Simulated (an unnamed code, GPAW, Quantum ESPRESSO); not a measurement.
# Bands by layer and vacuum level of the (100) face of CsCl-type TiAl (6-atom slab)

Aim: the bands that angle-resolved photoemission would see on the (100) face of CsCl-type TiAl (6-atom slab), and the vacuum level.

Main program and level: unnamed code, Quantum ESPRESSO 7.5 and GPAW 26.7.0; DFT, LDA, plane-wave PAW, default files, scalar-relativistic, in the first sound run; inputs show where later runs differ.

Report form: the programs' logs are mostly left out.

### 1. Starting point

The structure is cubic, space group Pm-3m (No. 221). The conventional cell has a = 3.179 Å, b = 3.179 Å, c = 3.179 Å, α = 90.00°, β = 90.00°, γ = 90.00°. Nearest to Ti lie 8 Al at 2.75 Å. Nearest to Al lie 8 Ti at 2.75 Å. Farther neighbours are not listed.

### 2. The crystal that the slab is cut from

The crystal itself, as given and without relaxation, is the reference for what the surface changes.

The input, input.yaml:

```yaml
crystal:
  lattice:
    - [3.179064, 0.0, 0.0]
    - [0.0, 3.179064, 0.0]
    - [0.0, 0.0, 3.179064]
  atoms:
    - { symbol: Ti, position: [0.0, 0.0, 0.0] }
    - { symbol: Al, position: [0.5, 0.5, 0.5] }
kpoints:
  mp_grid: { grid: [12, 12, 12] }
scf:
  occupations: { method: fermi_dirac, width: 0.05 }
  n_extra_bands: 12
hamiltonian:
  xc: lda
  pseudopotentials: { kind: paw }
output:
  forces: true
  stress: true
  efg: { contact_densities: true }
  dos:
    projected: true
    de: 0.05
    e_range: [-30, 12]
    nscf_kmesh: { grid: [18, 18, 18] }
```

Run with:

```sh
$ dft run input.yaml --threads 8 --pin off --max-ram 14336MiB --backend cpu --events-out ev --progress --plain --runs-dir out
```

Elapsed: 2.6 s, on 8 threads of AMD EPYC 7B13 (Zen 3), shared host; peak memory 0.45 GiB; 7.9 s of CPU time.

Numbers from this step:

| Item | Value |
| --- | --- |
| free energy | -2963.7145 eV |
| energy at zero smearing | -2963.7033 eV |
| smearing term TS | 0.02225 eV |
| Fermi energy | 11.17 eV |
| symmetry operations | 48 |
| pressure | -5.837 GPa |
| zero of energy | Fermi level |
| share of occupied states in no projected shell | 0.0128 of the occupied states in the window |
| DOS at the Fermi level | 2.8 states/eV/cell |

The spectra weight each projected shell by its atomic cross section (Dirac–Hartree–Slater) and angular factor, for linear light with the analyser at 0° from the polarisation. Broadening, on top of any smearing of the DOS itself: a Gaussian of 0.45 eV and a Lorentzian of 0.2 eV plus 0 times the binding energy (full widths), Fermi edge at 20 K. Curves are cut 10 eV under the photon energy, above any shell that the free atom's threshold puts out of reach, or at the lower edge of the window: 10.7 eV at 21.2 eV, 10.7 eV at 150 eV, 10.7 eV at 1253.6 eV, 10.7 eV at 1486.7 eV and 10.7 eV at 9251.7 eV. Dipole terms alone, which is rough above 3 keV; no background, satellites or final-state effects.

Share of each shell in the spectrum's area (%), by photon energy:

```
shell  21.2 eV  150 eV  1253.6 eV  1486.7 eV  9251.7 eV
Ti 4s      1.5     1.7       17.2       19.6       40.9
Ti 3d     92.8    84.5       29.1       23.7        1.1
Al 3s      4.4     6.0       43.9       47.8       56.5
Al 3p      1.1     7.6        8.8        7.9        1.1
```

At this lattice the functional leaves a pressure of -5.8 GPa, which narrows the bands against the functional's own equilibrium. At the Fermi level the DOS is 2.80 states/eV a cell, and on the broadened curves Ti 3d holds 84 % of the total there.

### 3. Relaxing the atoms

System of this step: TiAl. The cell holds 6 atoms: 3 Ti and 3 Al. Its edges and angles: a = 3.179 Å, b = 3.179 Å, c = 21.948 Å, α = 90.0°, β = 90.0°, γ = 90.0°. It derives from TiAl. How the cell was made: stoichiometric; faces unlike. Regions: L1, 1 atom (1 Ti); L2, 1 atom (1 Al); L3, 1 atom (1 Ti); mid, 1 atom (1 Al); rest, 2 atoms (1 Ti and 1 Al). Vacuum lies along c.

The cut or typed positions aren't at rest, and spectra shift with geometry, so the relaxation comes first. 3 atoms are held to stand for the bulk. A dipole correction cancels the field between unlike faces.

The input, input.yaml:

```yaml
crystal:
  lattice:
    - [3.179064, 0.0, 0.0]
    - [0.0, 3.179064, 0.0]
    - [0.0, 0.0, 21.94766]
  atoms:
    - { symbol: Ti, position: [1.0, 1.0, 0.681059393] }
    - { symbol: Al, position: [0.5, 0.5, 0.608635636] }
    - { symbol: Ti, position: [1.0, 1.0, 0.536211879] }
    - { symbol: Al, position: [0.5, 0.5, 0.463788121] }
    - { symbol: Ti, position: [1.0, 1.0, 0.391364364] }
    - { symbol: Al, position: [0.5, 0.5, 0.318940607] }
kpoints:
  mp_grid: { grid: [10, 10, 1] }
scf:
  occupations: { method: fermi_dirac, width: 0.05 }
  n_extra_bands: 8
hamiltonian:
  xc: lda
  pseudopotentials: { kind: paw }
output:
  forces: true
  write_potential: true
  volumetric_format: []
efield:
  axis: 3
  dipole_correction: true
relax:
  f_tol: 0.03
  max_steps: 45
  constraints: [{ sites: [3, 4, 5] }]
```

It took 6 s on 8 threads; peak memory 0.73 GiB; 43 s of CPU time.

Step by step:

| step | energy less that of the first step (eV) | largest force component (eV/Å) |
| --- | --- | --- |
| 1 | 0.0000 | 0.6400 |
| 2 | -0.0674 | 0.2238 |
| 3 | -0.0803 | 0.0568 |
| 4 | -0.0807 | 0.0028 |

Forces are held to the 8 operations that the run works with; a distortion that breaks them can't arise in this run.

The atoms that moved most (Å):

| atom | dx | dy | dz | length |
| --- | --- | --- | --- | --- |
| Ti1 | 0.000 | 0.000 | -0.307 | 0.307 |
| Al2 | 0.000 | 0.000 | -0.153 | 0.153 |
| Ti3 | 0.000 | 0.000 | -0.071 | 0.071 |

The relaxed structure:

```xyz
6
Lattice="3.1791 0.0000 0.0000 0.0000 3.1791 0.0000 0.0000 0.0000 21.9477" Properties=species:S:1:pos:R:3
Ti    3.1791    3.1791   14.6410
Al    1.5895    1.5895   13.2051
Ti    3.1791    3.1791   11.6977
Al    1.5895    1.5895   10.1791
Ti    3.1791    3.1791    8.5895
Al    1.5895    1.5895    7.0000
```

Numbers from this step:

```yaml
free_energy: -8888.6036 eV
energy_at_zero_smearing: -8888.5724 eV
smearing_term_ts: 0.06230 eV
fermi_energy: 2.795 eV
symmetry_operations: 8
work_function_upper_face: 4.158 eV
work_function_lower_face: 3.418 eV
```

The relaxation ends 13 meV an atom lower, with a largest force component of 0.0028 eV/Å on the free atoms.

### 4. Bands by layer

The main run: bands along the zone's path, each state's share in the top and middle regions, the DOS and the planar potential.

The input, input.yaml:

```yaml
crystal:
  lattice:
    - [3.179064, 0.0, 0.0]
    - [0.0, 3.179064, 0.0]
    - [0.0, 0.0, 21.94766]
  atoms:
    - { symbol: Ti, position: [1.0, 1.0, 0.6670857556] }
    - { symbol: Al, position: [0.5, 0.5, 0.6016648254] }
    - { symbol: Ti, position: [1.0, 1.0, 0.5329837069] }
    - { symbol: Al, position: [0.5, 0.5, 0.463788121] }
    - { symbol: Ti, position: [1.0, 1.0, 0.391364364] }
    - { symbol: Al, position: [0.5, 0.5, 0.318940607] }
kpoints:
  mp_grid: { grid: [12, 12, 1] }
scf:
  occupations: { method: fermi_dirac, width: 0.05 }
  n_extra_bands: 8
hamiltonian:
  xc: lda
  pseudopotentials: { kind: paw }
output:
  forces: true
  write_potential: true
  volumetric_format: []
  efg: { contact_densities: true }
  dos:
    projected: true
    de: 0.05
    e_range: [-30, 12]
    method: { smearing: { sigma: 0.15, scheme: gaussian } }
  eigenstates:
    kpoints:
      - [0.5, 0.5, 0.0]
      - [0.475, 0.475, 0.0]
      - [0.45, 0.45, 0.0]
      - [0.425, 0.425, 0.0]
      - [0.4, 0.4, 0.0]
      - [0.375, 0.375, 0.0]
      # [... 40 more points ...]
      - [0.5, 0.42857143, 0.0]
      - [0.5, 0.46428571, 0.0]
    e_range: [-8.0, 4.0]
    unfold:
      supercell_matrix: [[1, 0, 0], [0, 1, 0], [0, 0, 1]]
      layers:
        axis: 3
        edges: [0.136689, 0.427576, 0.427676, 0.567224, 0.567324, 0.849337]
efield:
  axis: 3
  dipole_correction: true
```

It took 6 s on 8 threads; peak memory 0.87 GiB.

This step gave:

```yaml
free_energy: -8888.6005 eV
energy_at_zero_smearing: -8888.5692 eV
smearing_term_ts: 0.06268 eV
fermi_energy: 2.805 eV
share_of_occupied_states_in_no_projected_shell: 0.0145 of the occupied states in the window
dos_at_the_fermi_level: 7.785 states/eV/cell
work_function_upper_face: 4.161 eV
work_function_lower_face: 3.42 eV
```

A(k,E), total over k along the path and E. Zero: Fermi level.

Ten even steps from '0' (0.04 eV⁻¹) to '9' (6.58 eV⁻¹), each cell a mean:
```
447974456753335787644456677744
345799766666666678887777667543
433357886556665445777754564334
111234555554445555556655532111
112222334433333332356666422211
221112333333333334433333321122
322233445544444432212221232223
332334553221112332221112223333
235566312221111232221112234532
665543210011111112311111122356
543210110000000002210000123455
122100001000000011111112223321
111100000110001100011211132111
122110000011111000011112321221
111111000000000000013343222111
111111100000000000122322211211
001111110000000001112222221000
000111101100000111112221100000
000011110111111101111000000000
000001110000100001110000000000
000000101100000111100000000000
000000010111011101000000000000
```
Columns: k along the path (Å⁻¹) from 0 to 3.37; rows upwards: E (eV) from -7.7 to 1.29.

A(k,E), top over k along the path and E. Zero: Fermi level.

Values in eV⁻¹, 12 rows by 16 columns, each cell a mean:
```
1.41 1.85 2.51 1.76 1.53 1.23 1.07 1.17 1.70 1.77 1.53 1.50 1.43 1.45 1.88 1.41
0.69 0.69 1.20 1.88 1.59 1.48 1.70 1.58 1.40 1.66 1.77 1.63 1.52 1.60 0.76 0.69
0.34 0.58 0.69 0.87 1.01 1.10 1.06 1.09 1.05 1.08 1.41 1.60 1.49 0.69 0.55 0.34
0.35 0.27 0.67 0.99 1.18 1.08 1.01 1.04 0.96 0.59 0.40 0.50 0.61 0.87 0.35 0.35
0.77 1.21 1.19 0.89 0.54 0.42 0.35 0.39 0.62 0.52 0.38 0.28 0.34 0.54 1.05 0.77
1.74 1.00 0.52 0.37 0.19 0.18 0.25 0.21 0.19 0.66 0.39 0.20 0.22 0.46 0.92 1.73
0.41 0.34 0.12 0.10 0.28 0.21 0.11 0.15 0.31 0.24 0.42 0.44 0.47 0.49 0.52 0.41
0.25 0.36 0.20 0.07 0.07 0.21 0.30 0.26 0.10 0.07 0.26 0.29 0.39 0.45 0.40 0.25
0.18 0.27 0.35 0.20 0.07 0.05 0.06 0.05 0.05 0.13 0.31 0.66 0.59 0.44 0.25 0.18
0.04 0.10 0.31 0.29 0.24 0.16 0.10 0.12 0.22 0.25 0.43 0.37 0.30 0.17 0.06 0.04
0.02 0.03 0.14 0.31 0.24 0.20 0.26 0.23 0.18 0.35 0.22 0.07 0.05 0.03 0.02 0.02
0.01 0.02 0.03 0.18 0.27 0.31 0.19 0.25 0.33 0.23 0.06 0.03 0.02 0.02 0.01 0.01
```
Columns: k along the path (Å⁻¹) from 0 to 3.37; rows upwards: E (eV) from -7.7 to 1.29.

A(k,E), middle over k along the path and E. Zero: Fermi level.

Ten even steps from '_' (0.02 eV⁻¹) to '@' (1.81 eV⁻¹), each cell a mean:
```
====##@@##++++**%%##++::::::==****++--::::::--==**######++==
----==##@@@@%%##%%**==------==++%%@@############**++##++----
::::::==**%%@@@@**++++**##****++**##@@@@####**====++==::::::
......::==++++++++++++==========++++++++**##++==++==::......
....--::....::::--====------==------==**##**##%%++--::--....
----..........::----------------======--========--::....----
--........::==**############**++--::::..--==--::::--::::::--
::::..::--++@@%%++--::::::::--====::::--::..::----::::::::::
----==**%%@@==::::::..........::==--::--::..::::--====------
%%%%%%@@%%++--..____..............====............::--++##%%
%%##**==::....::________________..----..________..::==##%%%%
::----..______..::..__________..::..--....__......::++==--::
......::________..::..______..::..__..::........::==--......
..........__________..::::::..________::::....--++--..::....
::::........__________________________..====++==::::::..::::
--==--........______________________..::::==----::::--====--
____::--........__________________......::--------==--..____
______::::..__..::..__________..::..__..--====--::..________
________::::..____..::......::..____..::::....______________
__________--....________....______....--____________________
__________..--..________________....--______________________
____________..--__________________--..______________________
```
Columns: k along the path (Å⁻¹) from 0 to 3.37; rows upwards: E (eV) from -7.7 to 1.29.

A(k,E), bottom over k along the path and E. Zero: Fermi level.

Values in eV⁻¹, 12 rows by 16 columns, each cell a mean:
```
0.65 1.65 1.40 0.93 1.46 1.76 1.68 1.75 2.24 2.19 1.61 1.41 1.89 1.77 1.52 0.66
1.06 0.72 1.30 1.68 1.45 1.24 1.18 1.15 0.93 1.04 1.50 1.60 0.99 0.98 0.73 1.06
0.35 0.35 0.48 0.97 1.00 0.70 0.61 0.64 0.79 0.67 0.95 1.14 1.21 0.56 0.33 0.34
1.35 0.97 1.06 0.95 0.75 0.75 0.74 0.75 0.77 0.89 0.53 0.57 0.45 0.61 0.76 1.34
0.92 1.09 1.01 0.75 0.61 0.50 0.37 0.44 0.66 0.74 0.72 0.44 0.62 0.95 1.28 0.94
0.63 0.53 0.35 0.34 0.20 0.23 0.34 0.28 0.19 0.49 0.41 0.31 0.36 0.52 0.53 0.64
0.40 0.50 0.16 0.10 0.29 0.23 0.12 0.17 0.31 0.18 0.38 0.49 0.48 0.54 0.59 0.40
0.51 0.51 0.50 0.11 0.08 0.23 0.35 0.30 0.11 0.07 0.33 0.69 0.89 0.75 0.53 0.51
0.26 0.31 0.44 0.44 0.11 0.06 0.07 0.06 0.07 0.29 0.68 0.76 0.52 0.38 0.28 0.26
0.05 0.11 0.31 0.39 0.43 0.25 0.13 0.18 0.39 0.42 0.40 0.28 0.23 0.15 0.07 0.05
0.02 0.03 0.13 0.35 0.31 0.30 0.38 0.35 0.25 0.40 0.19 0.06 0.05 0.03 0.03 0.02
0.01 0.02 0.03 0.18 0.34 0.41 0.25 0.34 0.42 0.23 0.06 0.03 0.02 0.02 0.02 0.01
```
Columns: k along the path (Å⁻¹) from 0 to 3.37; rows upwards: E (eV) from -7.7 to 1.29.

Peaks of A(k,E) at the labelled points: for each region the eleven nearest the zero at most, each over 6 % of that point's highest, and the highest may be left out; weight and spread sum the levels within three half widths or 0.3 eV, so near peaks share levels. Peaks of the spectral function, the first 40 of 96 rows:

```
point  weight on  E (eV)  A (1/eV)  weight near the peak  rms spread of levels (eV)
    M      total    -4.9     1.767                     1                          0
    M      total      -4     1.919                     1                          0
    M      total   -2.94     4.329                     5                       0.21
    M      total   -2.56     5.244                     5                       0.21
    M      total   -1.54     3.752                     3                      0.229
    M      total   -1.08     2.333                     3                      0.229
    M      total     0.3      3.27                     2                      0.075
    M      total    0.96     3.803                     3                      0.284
    M        top    -4.9      0.29                 0.149                          0
    M        top      -4     0.396                 0.176                          0
    M        top   -2.58     2.637                 2.368                      0.193
    M        top   -1.06      0.65                 0.358                      0.118
    M        top    0.22     0.996                 0.509                      0.037
    M        top    0.96     2.236                 1.335                      0.093
    M     middle    -4.9     1.028                 0.614                          0
    M     middle      -4     0.487                 0.216                          0
    M     middle   -2.96     1.925                 1.951                      0.221
    M     middle   -2.56     1.759                 1.951                      0.221
    M     middle   -1.52     0.614                 0.739                      0.228
    M     middle   -1.06     0.927                 0.739                      0.228
    M     middle    0.32      0.58                 0.311                      0.075
    M     middle    0.96     1.041                  0.71                      0.251
    M     bottom    -4.9     0.447                 0.237                          0
    M     bottom      -4     1.035                 0.608                          0
    M     bottom   -2.94     0.616                 0.678                      0.217
    M     bottom   -2.52     0.886                 0.678                      0.217
    M     bottom   -1.54     2.873                 1.901                      0.137
    M     bottom    0.34     1.792                 1.179                      0.069
    Γ      total   -6.46     1.658                     1                          0
    Γ      total   -4.24     1.679                     1                          0
    Γ      total   -2.48     1.826                     1                          0
    Γ      total   -1.38     3.727                     3                      0.204
    Γ      total   -0.98     2.736                     4                      0.355
    Γ      total   -0.54     2.608                     3                      0.417
    Γ      total    0.18     5.142                     4                      0.215
    Γ      total    0.76      5.02                     5                      0.269
    Γ        top   -6.46     0.469                 0.279                          0
    Γ        top   -4.24     0.513                 0.303                          0
    Γ        top   -2.48     0.563                 0.298                          0
    Γ        top    -1.4     1.356                 1.049                      0.204
```

The DOS has structure finer than the step of the table below, so its rows give means over 0.5 eV, whole bins alone (the curve runs from -10.8 to 1.02 eV). Peaks (eV: height): total -2.27: 6.11, 0.72: 12.6; Ti 3d 0.72: 9.78; Al 3p -2.27: 2.78, 0.72: 1.73; Al 3s -6.97: 0.434, -5.67: 1.04, -2.27: 0.298, 0.72: 0.435; Ti 4s -7.28: 0.367, -6.38: 0.330, -2.27: 0.322, -0.17: 0.503.

* holds the states left over by the projection beside any projected weight of its own. Table of DOS by E, zero at the Fermi level; means over each step; values in states/eV/cell:

| E (eV) | total | Ti 3d | Al 3p | Al 3s | Ti 4s | Ti 4p* |
| --- | --- | --- | --- | --- | --- | --- |
| -10.0 | 0 | 0 | 0 | 0 | 0 | 0 |
| -9.5 | 2.0e-4 | 0 | 7.5e-6 | 6.4e-5 | 1.3e-4 | 9.2e-7 |
| -9.0 | 0.152 | 2.6e-4 | 0.00868 | 0.0483 | 0.0943 | 8.8e-4 |
| -8.5 | 0.415 | 0.00205 | 0.0437 | 0.134 | 0.232 | 0.00377 |
| -8.0 | 0.543 | 0.00651 | 0.0876 | 0.190 | 0.251 | 0.00741 |
| -7.5 | 0.838 | 0.0177 | 0.161 | 0.319 | 0.328 | 0.0132 |
| -7.0 | 0.981 | 0.0396 | 0.235 | 0.377 | 0.310 | 0.0190 |
| -6.5 | 1.31 | 0.0828 | 0.306 | 0.624 | 0.270 | 0.0304 |
| -6.0 | 1.78 | 0.185 | 0.425 | 0.899 | 0.223 | 0.0432 |
| -5.5 | 2.02 | 0.387 | 0.485 | 0.969 | 0.135 | 0.0450 |
| -5.0 | 1.85 | 0.521 | 0.432 | 0.790 | 0.0818 | 0.0295 |
| -4.5 | 1.44 | 0.425 | 0.408 | 0.505 | 0.0860 | 0.0175 |
| -4.0 | 1.60 | 0.428 | 0.628 | 0.339 | 0.185 | 0.0213 |
| -3.5 | 1.53 | 0.398 | 0.739 | 0.152 | 0.218 | 0.0248 |
| -3.0 | 2.62 | 0.867 | 1.28 | 0.174 | 0.252 | 0.0488 |
| -2.5 | 3.93 | 1.56 | 1.85 | 0.191 | 0.253 | 0.0757 |
| -2.0 | 4.65 | 2.10 | 2.08 | 0.180 | 0.194 | 0.0961 |
| -1.5 | 4.32 | 2.43 | 1.58 | 0.0917 | 0.0966 | 0.132 |
| -1.0 | 4.42 | 2.97 | 1.09 | 0.0711 | 0.157 | 0.141 |
| -0.5 | 3.96 | 3.12 | 0.468 | 0.0393 | 0.222 | 0.112 |
| 0.0 | 7.74 | 6.27 | 0.670 | 0.118 | 0.465 | 0.215 |
| 0.5 | 10.1 | 8.05 | 1.23 | 0.258 | 0.331 | 0.279 |

This run's widths, added to any smearing of the DOS itself: Gaussian 0.15 eV, Lorentzian 0.05 eV plus 0.05 an eV of depth. Intensity against binding energy, zero at the Fermi level; values in % of the maximum within 13 eV:

```
binding energy (eV)  21.2 eV  100 eV  1486.7 eV  9251.7 eV
                 -1    0.652   0.626      0.953      0.948
                  0     57.6    57.4       57.4       37.2
                  1     49.8    45.5       56.1       31.7
                  2     33.1    30.9       51.9       43.6
                  3     15.5    15.2       36.5       47.6
                  4     7.41    6.99       30.9       52.0
                  5     8.29    7.81       46.5       79.2
                  6     4.22    4.60       50.4       97.5
                  7     1.54    1.88       29.8       66.0
                  8    0.645   0.845       18.2       43.9
                  9    0.244   0.304       6.67       16.7
                 10   0.0989   0.107       1.24       2.80
```

(Continued in part 2 of 3.)

[Logs are printed without paths, hosts, clocks, repeated set-up lines and the standing remarks that a program may print on its own settings, such as how far it seeks lower states.]

[Hosts, paths, dates, database ids (printed as entryN), source tags and the programs' standing remarks are cut or masked in the printed files.]

[Maps of the electrostatic potential energy from the unnamed code leave out the sawtooth potential of an applied field or a dipole correction, so their vacuum need not be flat; work functions include it.]
